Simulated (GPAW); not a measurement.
Cu2O (Cuprite), treated twice.

The database entry behind the starting cell differs from later determinations by our own check (0.1 to 0.3 % short, probably kX units), so it need not match the best structure at ambient conditions.

```
Cu O
1.0
     4.26000    0.00000    0.00000
     0.00000    4.26000    0.00000
     0.00000    0.00000    4.26000
Cu O
4 2
Direct
  0.25000 0.25000 0.25000
  0.25000 0.75000 0.75000
  0.75000 0.75000 0.25000
  0.75000 0.25000 0.75000
  0.00000 0.00000 0.00000
  0.50000 0.50000 0.50000
```

The cell and positions come from the Crystallography Open Database and are kept as given unless a step says otherwise.

The first (GPAW, one-shot HSE06 on PBE, PAW, 4×4×4 mesh, static) moved the gap on the mesh from 0.54 eV to 1.95 eV.

**Question.** What gap does the second give (GPAW, G0W0 on PBE, PAW, 4×4×4 mesh, 423 bands, screening to 180 eV, Godby-Needs plasmon pole)?

1.26 eV, that is −0.70 eV from the first. The hybrid holds a fixed share of exchange, while G0W0 computes the screening of this system.

These stock PAW sets were not made for GW.

In the G0W0 run levels were corrected at 1 k point alone, so a gap called «on the mesh» is the least over those, and an edge elsewhere would be missed.

Wall times in the study that this comes from, which may hold more runs than are used here (GPAW, Cu2O, 6 atoms, cutoff 600 eV), all on 8 MPI ranks of AMD EPYC 7R43 (Zen 3), shared host:

| run | level | k-mesh | bands | screening cutoff | frequencies | wall time |
| --- | --- | --- | --- | --- | --- | --- |
| SCF | PBE | 6×6×6 | – | – | – | 19 s |
| states at fixed density | PBE | 4×4×4 | 922 | – | – | 43 s |
| G0W0 | PBE | 4×4×4 | 423 | 180 eV | plasmon pole | 5.9 min |
| hybrid levels | HSE06 on PBE | 4×4×4 | – | – | – | 6.8 s |

Each time is that of one step. Some steps read the files of earlier runs, which need not all be listed here.

[Paths, hosts, dates, memory and timing lines, banners, echoed tables and standing remarks are left out of the program output.]

[Logs are printed without paths, hosts, clocks, repeated set-up lines and the standing remarks that a program may print on its own settings, such as how far it seeks lower states.]

[Runs of the session that timed out or met a known fault of the program may be left out.]

[Hosts, paths, dates, database ids (printed as entryN), source tags and the programs' standing remarks are cut or masked in the printed files.]
